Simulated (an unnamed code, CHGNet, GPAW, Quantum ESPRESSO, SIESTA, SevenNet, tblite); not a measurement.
# SIESTA runs on void in P4S5 (90 atoms), part 2 of 2

Aim: run void in P4S5 (90 atoms) in SIESTA and see how near its forces come to a plane-wave reference.

Program: SIESTA 5.4.2; the method stands at each step. Banners, paths, timers and routine set-up lines are dropped from the logs unmarked, and long logs keep their key lines alone; longer cuts are marked. The potentials were converted by us to PSML.

So far. Step 3 (PBE, DZP, shift 0.04 Ry, mesh 300 Ry): Against the first run (34 %), the force difference from the reference is 39 %. Step 4 (BLYP, PBE potentials, DZP, shift 0.01 Ry, mesh 300 Ry): Against the first run (34 %), the force difference from the reference is 73 %; the model has changed, so this is no error of the program alone.

## 5. PBE, SZ, shift 0.01 Ry, mesh 300 Ry

Method: Kohn-Sham DFT, PBE, PseudoDojo 0.4.1 norm-conserving pseudopotentials (converted to PSML), numerical atomic orbitals (SZ), diagonalisation.

input.fdf reads:

```
SystemLabel cell
NumberOfAtoms 90
NumberOfSpecies 2
%block ChemicalSpeciesLabel
  1 15 P
  2 16 S
%endblock ChemicalSpeciesLabel
LatticeConstant 1.0 Ang
%block LatticeVectors
  19.16700 0.00000 0.00000
  0.00000 10.96600 0.00000
  -5.72517 0.00000 11.92265
%endblock LatticeVectors
PAO.BasisSize SZ
PAO.EnergyShift 0.01 Ry
XC.Functional GGA
XC.Authors PBE
MeshCutoff 300 Ry
%block kgrid_Monkhorst_Pack
  1 0 0 0.0
  0 1 0 0.0
  0 0 1 0.0
%endblock kgrid_Monkhorst_Pack
SolutionMethod diagon
OccupationFunction FD
ElectronicTemperature 580 K
SCF.Mixer.Method Pulay
SCF.Mixer.Weight 0.05
SCF.Mixer.History 8
SCF.Mix Hamiltonian
MaxSCFIterations 300
SCF.DM.Tolerance 1e-04
SCF.H.Tolerance 1.0e-3 eV
WriteForces T
Write.HirshfeldPop T
Write.VoronoiPop T
Write.DM F
Write.H F
XML.Write F
AtomicCoordinatesFormat Fractional
%block AtomicCoordinatesAndAtomicSpecies
[... 90 atom lines left out: the same atoms as in the first run ...]
%endblock AtomicCoordinatesAndAtomicSpecies
```

On the command line:

```
$ OMP_NUM_THREADS=1 siesta < input.fdf > output.txt
```

Output:

```text
Version         : 5.4.2
reinit: System Name:
reinit: System Label: cell
initatom: Reading input for the pseudopotentials and atomic orbitals ----------
Species number:   1 Atomic number:   15 Label: P
Species number:   2 Atomic number:   16 Label: S
Ground state valence configuration (from tables):   3s02  3p03  3d00  4f00
Ground state valence configuration (from tables):   3s02  3p04  3d00  4f00
---- Processing specs for species: P
GGA--PBE XC_GGA_X_PBE--XC_GGA_C_PBE pb
---- Processing specs for species: S
GGA--PBE XC_GGA_X_PBE--XC_GGA_C_PBE pb
[... lines left out ...]
stepf: Fermi-Dirac step function
        iscf     Eharris(eV)        E_KS(eV)     FreeEng(eV)     dDmax    Ef(eV) dHmax(eV)
[... lines left out ...]
SCF Convergence by DM+H criterion
[... lines left out ...]
SCF cycle converged after 29 iterations
[... lines left out ...]
   Max    7.266092
[... lines left out ...]
   Max    7.266092    constrained
Stress tensor Voigt[x,y,z,yz,xz,xy] (kbar):     -208.15     -184.80     -187.31        2.99       -2.02       -5.08
[... lines left out ...]
siesta: FreeEng =    -22366.422935
[... lines left out ...]
siesta:       Ion-ion =   -7348.590408
siesta:         Total =  -22366.097570
siesta:         Fermi =      -4.349706
siesta: Stress tensor (static) (eV/Ang**3):
siesta:    -0.129918   -0.003174   -0.001259
siesta:    -0.003174   -0.115345    0.001864
siesta:    -0.001259    0.001864   -0.116907
siesta: Cell volume =       2505.966029 Ang**3
siesta: Pressure (static):
siesta:                Solid            Molecule  Units
siesta:           0.00131484         -0.00003683  Ry/Bohr**3
siesta:           0.12072347         -0.00338194  eV/Ang**3
siesta:         193.42032689         -5.41847111  kBar
    Orbital volume contribution        =          20.386300 eV
    (Free)E + p_basis*V_orbitals       =      -22346.036634 eV
    (Free)Eharris+ p_basis*V_orbitals  =      -22346.036641 eV
Hirshfeld Atomic Populations:
Atom #   charge [q] valence [e]  Species
     1     0.056072    4.943928  P
     2     0.073190    4.926810  P
     3     0.060506    4.939494  P
[...]
9    -0.071390    6.071390  S
    10    -0.078421    6.078421  S
    11    -0.067852    6.067852  S
[...]
--------------------
 Total     0.000002
Voronoi Atomic Populations:
Atom #   charge [q] valence [e]  Species
[...]
81     0.071678    4.928322  P
    82     0.156577    4.843423  P
[...]
89    -0.071501    6.071501  S
    90    -0.126707    6.126707  S
--------------------
 Total     0.000002
```

Against the reference:

```
r.m.s. force component                  : 3.144 eV/Å
r.m.s. difference of force components   : 3032 meV/Å
longest difference of force vectors     : 6133 meV/Å
force difference over r.m.s. force      : 494.9 %
slope of forces against the reference's : 1.421
correlation of force components         : 0.277
pressure                                : 19.34 GPa
pressure difference                     : 18.24 GPa
```

This is a coarse setting, run to see what it loses.

Against the first run (34 %), the force difference from the reference is 495 %, with 360 basis functions against 1170: the smaller basis costs accuracy.

## 6. Side by side

Differences are against the plane-wave reference, forces as r.m.s. over components; share is that over the reference's r.m.s. force, slope the least-squares factor from reference forces to these. Total energies of different programs have different zeros and aren't compared.

| run | Δ force, r.m.s. (meV/Å) | share (%) | slope | Δ pressure (GPa) |
| --- | --- | --- | --- | --- |
| reference | - | - | - | - |
| SIESTA PBE, DZP, shift 0.01 Ry, mesh 300 Ry | 211 | 34.4 | 1.009 | -0.549 |
| SIESTA PBE, DZP, shift 0.04 Ry, mesh 300 Ry (coarse) | 240 | 39.2 | 1.119 | -8.55 |
| SIESTA BLYP, PBE potentials, DZP, shift 0.01 Ry, mesh 300 Ry | 450 | 73.5 | 1.022 | 2.41 |
| SIESTA PBE, SZ, shift 0.01 Ry, mesh 300 Ry (coarse) | 3032 | 495 | 1.421 | 18.2 |

Rows marked coarse were listed beforehand as settings not expected to be converged; some can still land near the reference.

Mean charges by element (e), by run and scheme:

| run | scheme | P | S |
| --- | --- | --- | --- |
| reference | Löwdin | +0.32 | -0.10 |
| SIESTA PBE, DZP, shift 0.01 Ry, mesh 300 Ry | Hirshfeld | +0.07 | -0.06 |
| SIESTA BLYP, PBE potentials, DZP, shift 0.01 Ry, mesh 300 Ry | Hirshfeld | +0.08 | -0.06 |

The reference's Löwdin charges lack the electrons that the projection spills, 0.083 e an atom on average.

## 7. Outcome

* nearest in forces: SIESTA PBE, DZP, shift 0.01 Ry, mesh 300 Ry, 34 %

**Reading.** The PBE run in local orbitals, coarse settings apart, differs by 34 % (SIESTA PBE, DZP, shift 0.01 Ry, mesh 300 Ry); basis, grid and potentials can all enter. Rows with another functional or a dispersion term differ by 73 % (SIESTA BLYP, PBE potentials, DZP, shift 0.01 Ry, mesh 300 Ry), which mixes the change of model with differences of basis and potentials, some of them made for another functional. Runs with settings chosen to be coarse differ by 39 % (SIESTA PBE, DZP, shift 0.04 Ry, mesh 300 Ry) to 495 % (SIESTA PBE, SZ, shift 0.01 Ry, mesh 300 Ry), their programs' other errors included. In pressure, SIESTA PBE, SZ, shift 0.01 Ry, mesh 300 Ry misses by +18.2 GPa, at the same functional. Charges hang on scheme and program or settings: among these rows the mean for P runs from +0.07 to +0.32 e. The runs have no spin polarisation, so any moments at edges, vacancies or dangling bonds can't form. The electronic-structure runs sample only Γ, in a cell whose shortest periodic width is 11 Å, which is coarse for a cell with partly filled levels.

[Also dropped from logs without a mark: logging warnings of Python, and SIESTA's first energy breakdown and zero terms.]

[Logs are printed without paths, hosts, clocks, repeated set-up lines and the standing remarks that a program may print on its own settings, such as how far it seeks lower states.]

[Hosts, paths, dates, database ids (printed as entryN), source tags and the programs' standing remarks are cut or masked in the printed files.]

[This study's Quantum ESPRESSO runs used version 7.5.]
